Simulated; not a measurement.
# The complex V_Sr-H in SrO (Fm-3m) at charge −1, part 2 of 2

Aim: the structure, spin and electronic states of V_Sr-H in SrO (Fm-3m) with charge −1. The model is a cell of 54 host atoms with 1 Sr taken out and 1 H put in.

Plane-wave PAW DFT, r2SCAN; relaxation and single points of a defect supercell at fixed charge in a uniform background.

So far. Step 2 (Geometry, r2SCAN): Neighbours of the added atoms: H54: O47 0.97, Sr28 2.85, Sr44 2.85 Å.

### Step 3. Single point on the relaxed structure

Level of this step: plane-wave PAW DFT, r2SCAN; single point of a charged defect supercell on the structure relaxed with r2SCAN; PAW set soft_1.

Defect states can disperse in a cell of this size, so the energy is taken again at a 2×2×2 shifted mesh, on the relaxed structure. This run also reports how far each state near the gap is spread, and the spin density at the nuclei.

The sampling is now a 2×2×2 shifted mesh.

qm1_M2.point/input.yaml

```yaml
crystal:
  checkpoint: "../qm1_M2.relax.run"
  host: checkpoint
total_charge: -1
basis:
  ecutwfc: 500
  xc_grid: 2
hamiltonian:
  xc: r2scan
  pseudopotentials: { kind: paw, paw: { folder: soft_1 } }
kpoints:
  mp_grid: { grid: [2, 2, 2], shift: [0.5, 0.5, 0.5] }
magnetization:
  spin_polarized: true
  initial_magnetization: 2
  spin_locking: { lock_magnetization: hard }
scf:
  occupations: { method: fermi_dirac, width: 0.01 }
  max_iter: 100
output:
  forces: true
  eigenvalues: true
  charged_corrections:
    epsilon: 3.86
    static_epsilon: 21.43
    defect_position: [0.5, 0.5, 0.5]
  eigenstates: { localisation: true }
  populations: true
  efg: {}
  band_densities: [{ bands: [v1, v1] }, { bands: [c1, c1] }]
  write_density: true
  write_potential: true
  volumetric_format: npy
checkpoint:
  read: "../qm1_M2.relax.run"
  write: "../qm1_M2.point.run"
  compress: false
  write_wavefunctions: false
  write_every: 100000
```

Launch:

```sh
dft run input.yaml --threads 8 --pin off --max-ram 15073MiB --backend cpu --events-out ev --progress --plain --runs-dir out
```

Numbers of over 12 decimals in the logs are rounded to 6 here.

The log of the run:

```text
[...]
crystal.checkpoint: the structure is that of <dir>, a `relax` run, at its step 7: its result, under r2scan at a charge of -1 e; 54 atoms read, 0 with a starting moment; crystal.structure_sha256 for this input is
Sr: output.efg is read without spin–orbit coupling, which moves field gradients at and beside such atoms by some per cent and up to a factor of two; PAW files take it under magnetization.noncollinear and magnetization.spin_orbit
[...]
Crystal: 54 atoms, lattice volume = 927.516 Å³
Basis set: ecut = 500 eV, 23505 PW (Γ), exchange–correlation on 160×160×160 points (8 copies of the dense FFT grid, shifted against one another)
Bands: 267, of which v1, the nominal top of the filled ones, is band 212 counted from 1 (211 counted from 0)
Symmetry: 1 space group operations
[...]
k-points: 4 of 8 (time reversal used)
[...]
Stability of the state it starts from, as read at its close in the collinear treatment: not read, because the mixer in use, unlike msr1, does not test its closes by its own steps (another_mixer); its run was given moments
Starting moments: Σ|m| = 2 μB on 54 of 54 sites; this step starts from the density that it was given
[...]
SCF iter   1: F=—  HF=-107874.610379 eV  |F-HF|=—  |Δ(HF+E_count)|=         —  Δρ=2.90e-3 (↑7.47e-4 ↓2.90e-3)  dr2=1.20e-1  dr2_τ=1.49e-3  dr2_m=1.91e-2  M=2.000 μB ∫|m|=2.100 μB  β_m=1.20  ethr=2.91e-5  ⟨swp⟩=13.6  Hψ=19590  notcnv=0  defer=11
[...]
spin=Collinear: Kerker preconditioning applied to the charge; magnetization (m = ρ↑ − ρ↓) channel mixes plain (no charge-response kernel on spin).
SCF iter   2: F=—  HF=-107874.615487 eV  |F-HF|=—  |Δ(HF+E_count)|=   5.11e-3  Δρ=1.54e-3 (↑9.54e-4 ↓1.54e-3)  dr2=9.86e-2  dr2_τ=2.13e-4  dr2_m=1.19e-3  M=2.000 μB ∫|m|=2.088 μB  β_m=1.20  ethr=2.84e-5  ⟨swp⟩=3.2  Hψ=4131  notcnv=0  defer=291  κ⁻¹=1.0e0(r=1)
[...]
SCF iter  17: F=-107874.619928 eV  HF=-107874.619928 eV  |F-HF|=2.87e-9  |Δ(HF+E_count)|=   1.25e-9  Δρ=8.00e-7 (↑6.53e-7 ↓8.00e-7)  dr2=1.20e-8  dr2_τ=1.75e-10  dr2_m=5.55e-10  M=2.000 μB ∫|m|=2.095 μB  ethr=1.21e-11  ⟨swp⟩=8.5  Hψ=12623  notcnv=0
SCF 1 converged in 17 iterations: F = -107874.619928 eV  dr2 = 1.20e-8
[...]
this state was not tested for a lower state beside it, because the mixer in use, unlike msr1, does not test its closes by its own steps (another_mixer; see scf.mixing.algorithm and scf.lower_state_search)
SCF converged after 17 iterations
Magnetization: 2.0000 μB (213.0000 up, 211.0000 down)
Absolute magnetization: 2.0884 μB (∫|ρ↑−ρ↓|, with the PAW one-centre terms)
[...]
Per-site moments (μB) at R_I (Å): [(0.012691, 1.066445), (0.124928, 1.037945), (0.011597, 1.061056), [... 51 left out ...]
Free energy (F): -107874.619928 eV
[...]
Internal energy: -107874.614957 eV  (E = F + TS)
E sigma→0 (E₀):  -107874.617443 eV
Entropy (-TS):   -0.004971 eV (-0.092 meV/atom)
Fermi energy:    9.286914 (↑ 11.477988, ↓ 7.107133) eV
[...]
--- Forces (eV/Å), atoms counted from 1 ---
  atom   1  Sr    -0.02081184    -0.06474509    -0.03777539
  atom   2  O      0.00918789     0.02443998     0.00238327
  [... 12 atoms left out ...]
  atom  15  Sr     0.04268286    -0.01790559    -0.00245706
  [... 9 atoms left out ...]
  atom  25  Sr    -0.04887362    -0.02198775     0.01308138
  [... 3 atoms left out ...]
  atom  29  O     -0.01323572     0.00315131     0.06592091
  atom  30  Sr    -0.00188513     0.01541896     0.02352168
  [... 2 atoms left out ...]
  atom  33  O      0.00275954     0.06565130     0.00501118
  [... 1 atom left out ...]
  atom  35  O     -0.06054987    -0.00492266     0.01781234
  [... 9 atoms left out ...]
  atom  45  O      0.05219937    -0.00466630    -0.01543906
  [... 1 atom left out ...]
  atom  47  O      0.00024646    -0.02330514     0.00086981
  [... 3 atoms left out ...]
  atom  51  O      0.01344741    -0.00678757    -0.07797745
  [... 2 atoms left out ...]
  atom  54  H     -0.00269072    -0.01722163    -0.00537226
  max |Σ_I F_I| component: 9.41e-3 eV/Å
--- PAW observables at the nuclei: V_zz in 10²¹ V/m², potentials from the cell's mean, atoms counted from 1 ---
  [... 28 lines on atoms farther from the defect left out ...]
  atom  15  Sr V_zz =    +2.416495   η = 0.3993   by run symmetry: allowed
            electrostatic potential = -5510.817584 V   contact ρ = 414135.433181 e/Å³   contact ρ_s (e/Å³): all electrons -0.121606, valence -0.126558
  [... 18 lines on atoms farther from the defect left out ...]
  atom  25  Sr V_zz =    +2.466121   η = 0.3664   by run symmetry: allowed
[...]
atom  29  O  V_zz =    +4.405045   η = 0.0013   by run symmetry: allowed
[...]
atom  30  Sr V_zz =    +2.438439   η = 0.3527   by run symmetry: allowed
[...]
atom  33  O  V_zz =    +0.344784   η = 0.3020   by run symmetry: allowed
[...]
atom  35  O  V_zz =    +4.143756   η = 0.0171   by run symmetry: allowed
[...]
atom  45  O  V_zz =    +4.133899   η = 0.0166   by run symmetry: allowed
[...]
atom  47  O  V_zz =   +13.888958   η = 0.0031   by run symmetry: allowed
[...]
atom  51  O  V_zz =    +4.362574   η = 0.0094   by run symmetry: allowed
[...]
atom  54  H  V_zz =    +4.285705   η = 0.0001   by run symmetry: allowed
[...]
--- Charged-cell corrections in eV (Makov–Payne, q = -1.000 e, ε = 3.860 of the electrons, 21.430 with the ions) ---
[...]
E_corr1          = +0.552417  (monopole, q²α_M/2εL)
  F Makov-Payne    = n/a  (the rows are of the electrons' constant alone; dft place-levels tells what screens the charge)
[...]
--- Band table (eV; the first three rows and the last of 8) ---
[...]
[... further k-points left out ...]
--- Löwdin populations: 54 sites ---
  site symbol       q [e]    m [muB]
     0     Sr      8.3325     0.0009
     1      O      7.3227     0.1298
  [... 12 atoms left out ...]
    14     Sr      8.3242    -0.0008
  [... 9 atoms left out ...]
    24     Sr      8.3243    -0.0008
  [... 3 atoms left out ...]
    28      O      7.2877     0.1860
    29     Sr      8.3242    -0.0008
  [... 2 atoms left out ...]
    32      O      7.3628     0.0448
  [... 1 atom left out ...]
    34      O      7.2933     0.1761
  [... 9 atoms left out ...]
    44      O      7.2939     0.1750
  [... 1 atom left out ...]
    46      O      7.0762    -0.0010
  [... 3 atoms left out ...]
    50      O      7.2883     0.1850
  [... 2 atoms left out ...]
    53      H      0.6432    -0.0017
  spilling = 0.020104 (of n_electrons = 424.000000)
--- Band densities, each state counted as filled ---
  window                                       electrons  max residual (eV)  cut levels
  bands: [v1, v1]                    1.000000 + 1.000000             2.7e-6           0
  bands: [c1, c1]                    1.000000 + 1.000000             1.7e-4           0
```

The job ended after 3.6 min (8 threads of Arm Neoverse V2, shared host; peak memory 10 GiB; 25 min of CPU time).

The column dr2 measures how far the density is from self-consistency, as an energy; F and HF (Harris–Foulkes) agree once it is small.

Under r2SCAN at a 2×2×2 shifted mesh the largest force component on this structure is 0.10 eV/Å.

States next to the filling edge at the first k-point, on the run's own zero (eigenstates.tsv). The participation number counts the atoms that a state is spread over, of 54; bands count from 0.

```tsv
spin	band	energy (eV)	occupation	participation	largest share on	share
down	205	6.934	1.00	18.8	O33	0.15
down	206	6.974	1.00	20.4	O39	0.08
down	207	6.989	1.00	14.8	O33	0.16
down	208	7.011	1.00	23.7	O14	0.06
down	209	7.014	1.00	22.8	O33	0.07
down	210	7.095	0.78	7.6	O33	0.32
down	211	7.168	0.00	9.3	O51	0.16
down	212	11.511	0.00	45.6	Sr1	0.04
down	213	11.550	0.00	47.0	Sr1	0.03
down	214	11.574	0.00	46.6	Sr34	0.03
down	215	11.829	0.00	31.1	H54	0.12
up	207	6.907	1.00	20.4	O39	0.09
up	208	6.929	1.00	19.1	O33	0.12
up	209	6.935	1.00	9.9	O33	0.27
up	210	7.004	1.00	16.9	O43	0.09
up	211	7.012	1.00	25.0	O24	0.06
up	212	11.448	0.95	45.1	Sr1	0.04
up	213	11.509	0.04	47.0	Sr1	0.03
up	214	11.534	0.00	46.7	Sr34	0.03
up	215	11.774	0.00	30.0	H54	0.13
up	216	12.004	0.00	44.6	Sr40	0.05
up	217	12.007	0.00	44.5	Sr40	0.05
```

Valence electrons by atom (Löwdin), nearest atoms first, with the excess over far atoms of the same element, which can also hold differences between inequivalent host sites (the log counts sites from 0):

```tsv
atom	distance from the centre (Å)	electrons	excess
H54	1.57	0.643	-
O47	2.54	7.076	-0.287
O35	2.78	7.293	-0.070
O45	2.78	7.294	-0.069
O29	2.79	7.288	-0.076
O51	2.79	7.288	-0.075
O33	2.80	7.363	-0.001
Sr15	3.56	8.324	-0.005
```

The largest moments in the atoms' spheres: O29 0.17, O51 0.17, O35 0.16, O45 0.16, O2 0.12, O33 0.04 μB.

Isotropic hyperfine couplings from the contact spin densities (Fermi contact term with core polarisation, no dipolar part), the largest:

```tsv
atom	isotope	distance from the centre (Å)	contact spin density (e/Å³)	A (MHz)
O29	17O	2.79	0.156	-7.0
O51	17O	2.79	0.155	-7.0
O35	17O	2.78	0.148	-6.6
O45	17O	2.78	0.147	-6.6
O2	17O	7.66	0.108	-4.8
Sr21	87Sr	3.60	-0.177	2.5
Sr32	87Sr	3.60	-0.176	2.5
Sr11	87Sr	3.60	-0.165	2.4
Sr42	87Sr	3.60	-0.164	2.4
Sr40	87Sr	5.15	-0.144	2.1
```

Spin density in the ac plane at fractional y = 0.500, through the centre, with atoms of Sr within 0.45 Å of it.

Ten even steps from '_' (-0.87 × 1e-3 e/Å³) to '@' (3.12 × 1e-3 e/Å³), each cell a mean:
```
----==++**++++++++++++**%%%%**++++++****************++++++++==
++====++####++======++++##@@%%**++********####%%@@%%##****++++
++**++--::++++++======++**++==::==**********%%@@##++**##****++
++**##**..__::++++====++**##::__..******++++##%%++__..++##**++
++++++++--..__--**++====++%%##::..++##**++++++####==..--%%##**
++======++**++--==========++**++**%%%%**++++++++**%%%%%%@@%%**
++++======****++--::::----======++####**++++++++++**##%%%%##**
++++========++==--::....::::::::--==++**++++++++++++****####**
****++++++++++====::..__........::--==++++++**++++++****####**
**######******++==--::..____......::--==++**######**####******
**##@@@@==++##**==--::....____........::--==**%%##==++##****++
==++****::__..--==--::..................::--==++==____::++++++
++++++****--..==**==--::..........__....::--==++**++..::####**
********####++**%%##++==--::......____..::--==++**@@##==%%@@%%
######********++**##**++==--::......____..::--==++****++**####
**######**++++++++++******++--::::::........--==========++++**
**##%%%%##**++++====++**####++--------::::..::==++++========++
++##@@@@@@%%**++++====++**%%##==========------==++##**======++
++##@@@@++**####++++++++++++--..==**++====++**++::::==++++====
++**%%##..__--####++++++**##--__..++**++====****--____==**++++
++++**%%++::::##%%##**++**##**----==**++======++==::....****++
++++****%%%%@@@@@@%%##**********##@@##**========++**##====++++
==++++****##%%%%%%######****++++**####**++++====++++****++====
--==++++++++++********####**++==++******++++++++++++++**++==--
```
Columns run along a (10.9 Å), rows up along c (10.9 Å). Atoms in or near the plane, at fractional coordinates: Sr at (0.17, 0.17), Sr at (0.17, 0.50), Sr at (0.17, 0.83), Sr at (0.50, 0.18), Sr at (0.49, 0.84), Sr at (0.83, 0.17), Sr at (0.84, 0.49), Sr at (0.83, 0.83).

Valence density in the ac plane at fractional y = 0.500, through the centre, with atoms of Sr within 0.45 Å of it. It is the smooth field of the valence electrons, not physical close to the nuclei.

Values in e/Å³, 13 rows by 16 columns, each cell a mean:
```
0.1 0.3 0.3 0.1 0.1 0.1 0.3 0.5 0.2 0.1 0.1 0.1 0.4 0.3 0.1 0.1
0.1 1.1 2.2 1.3 0.2 0.1 0.8 2.3 1.8 0.4 0.1 0.3 1.9 2.0 0.8 0.1
0.1 0.5 1.9 2.3 0.7 0.1 0.2 1.5 2.3 1.1 0.1 0.1 1.0 2.1 1.9 0.3
0.1 0.1 0.3 0.7 0.3 0.1 0.0 0.1 0.4 0.3 0.1 0.1 0.1 0.4 0.5 0.2
0.1 0.1 0.1 0.1 0.0 0.0 0.0 0.0 0.0 0.1 0.1 0.1 0.1 0.1 0.1 0.1
0.1 0.9 1.7 0.8 0.1 0.0 0.0 0.0 0.0 0.0 0.1 0.2 1.3 1.5 0.4 0.1
0.1 0.7 2.2 2.3 0.7 0.0 0.0 0.0 0.0 0.0 0.0 0.1 1.4 2.2 1.9 0.3
0.1 0.1 0.6 1.3 0.6 0.1 0.0 0.0 0.0 0.0 0.0 0.0 0.2 1.0 1.3 0.3
0.1 0.1 0.1 0.1 0.1 0.1 0.1 0.1 0.0 0.0 0.0 0.1 0.1 0.1 0.1 0.1
0.1 0.7 1.0 0.3 0.1 0.1 0.5 1.3 0.7 0.1 0.0 0.3 1.1 0.8 0.2 0.1
0.1 1.2 2.3 1.9 0.3 0.1 0.5 2.3 2.2 0.8 0.1 0.3 2.0 2.2 1.3 0.1
0.1 0.2 1.3 1.9 0.6 0.1 0.1 0.7 1.7 1.0 0.1 0.1 0.5 1.6 1.4 0.2
0.1 0.1 0.1 0.2 0.1 0.1 0.1 0.1 0.1 0.1 0.1 0.1 0.1 0.1 0.2 0.1
```
Columns run along a (10.9 Å), rows up along c (10.9 Å). Atoms in or near the plane, at fractional coordinates: Sr at (0.17, 0.17), Sr at (0.17, 0.50), Sr at (0.17, 0.83), Sr at (0.50, 0.18), Sr at (0.49, 0.84), Sr at (0.83, 0.17), Sr at (0.84, 0.49), Sr at (0.83, 0.83).

Electrostatic potential energy in the ac plane at fractional y = 0.500, through the centre, with atoms of Sr within 0.45 Å of it. With pseudopotentials it is smooth inside the atoms' cores, unlike the true potential.

Values in eV, 13 rows by 16 columns, each cell a mean:
```
   9    4    3    8   11    9    3   -3    6   11   11    6    1    4   10   11
   8  -18  -90  -38    6    9   -8  -97  -70    1   10    3  -56  -90  -13    9
  10   -1  -80  -99   -8    9    5  -46  -97  -17    8    9  -21 -103  -56    4
  11   10    4   -6    2   10   11    8    1    2    8   11    9    1   -2    6
  10    7    7    9   10   12   13   12   10   10   10    9    7    8   10   11
   8  -11  -53  -15    9   12   13   12   11   10   10    4  -26  -41    0   10
   9   -7 -107 -107   -6   10   13   13   12   12   11    7  -35 -131  -64    4
  10    9   -6  -28   -4    9   12   13   13   13   12   11    6  -20  -25    2
  10    9    9    9    9    9    9    9   11   12   12   10    9    9    8    9
   7   -6  -17    3   10    9   -2  -28   -8    9   10    3  -19  -13    7   11
   8  -23 -125  -71    3    9   -2  -99 -114  -11    9    4  -67 -128  -31    8
  10    5  -38  -60   -4    9    9  -11  -53  -14    7   10   -3  -52  -31    4
  11   11    9    5    7   10   10   10    7    7    9   11   10    8    6    9
```
Columns run along a (10.9 Å; values clipped at the 3rd and 97th percentile), rows up along c (10.9 Å). Atoms in or near the plane, at fractional coordinates: Sr at (0.17, 0.17), Sr at (0.17, 0.50), Sr at (0.17, 0.83), Sr at (0.50, 0.18), Sr at (0.49, 0.84), Sr at (0.83, 0.17), Sr at (0.84, 0.49), Sr at (0.83, 0.83).

From the caveats of place-levels on the r2SCAN run of this state at a 2×2×2 shifted mesh, each cut to its opening words:

- charge −1 (2 μB): it parts from the run at its places by a charge that spreads by about 3.6 Å along one vector (1.5 Å or more is wide), by its potential at epsilon 3.86, taken [...]
- charge −1 (2 μB): its alignment with the host at atomic sites is doubtful: the cell is too small to show whether the defect's potential has decayed: take a larger one
- charge −1 (2 μB): the host's ions (past the first shell or, of a walk that freed a part, those that it held) aren't shown at rest: they stand up to 0.097 Å off their sites, 0.56 [...]
- charge −1 (2 μB): its moments are held at its close (magnetization.spin_locking), by a field of 2.185 eV a Bohr magneton, and its energy and levels are of the state that this [...]
- charge −1 (2 μB): flagged: stability check not made

### Step 4. Outcome

* charge: −1
* total moment: 2.00 μB, locked in the input
* energy over the lowest state of this charge, uncorrected: 4.14 eV
* energy gained in the first finished relaxation of this state as set up: 1.45 eV, from the start as set up
* largest displacement from the places given at the start: 0.21 Å
* atoms nearest to the centre: H 1.57, O 2.54, O 2.78, O 2.78, O 2.79, O 2.79, O 2.80 Å
* states at the filling edge: filled in part
* largest moment in an atom's sphere: 0.17 μB on O29; 3 others come within a tenth of that

**Reading.** At charge −1 the cell relaxes by 1.45 eV from its start (a figure that depends in part on that start) in its first finished relaxation; after the last one (r2SCAN) atoms stand up to 0.21 Å from the places given at the start. place-levels (r2SCAN) holds charge −1 at 0 μB (lowest) and 2 μB (4.15 eV over the lowest), and puts (0/−1) at 0.18 eV above the valence top, with a gap of 3.80 eV. Another run of this charge, with another spin or start, lies 4.14 eV lower under r2SCAN at a 2×2×2 shifted mesh, so this is not the ground state. The energy fell by 1.452 eV from the randomly displaced start; against the sites as typed, O33 ends farthest off, by 0.21 Å, once the mean shift is taken out. Under r2SCAN at a 2×2×2 shifted mesh, some levels at the filling edge are filled in part, under a smearing of 0.01 eV. Under r2SCAN the spin or a carrier reads as spread out; as far as it is, those hyperfine couplings shrink as the cell grows and aren't those of a centre alone. What this leaves open: r2SCAN makes the gap too small and tends to spread out bound carriers.

[Logs are printed without paths, hosts, clocks, repeated set-up lines and the standing remarks that a program may print on its own settings, such as how far it seeks lower states.]

[Hosts, paths, dates, database ids (printed as entryN), source tags and the programs' standing remarks are cut or masked in the printed files.]

[A defect's name tells the site on which it was built; relaxed atoms can leave that site.]

[For some hosts the program warned that the k-mesh of the response run may be too coarse for force constants and the static dielectric constant; such warnings are not shown here.]
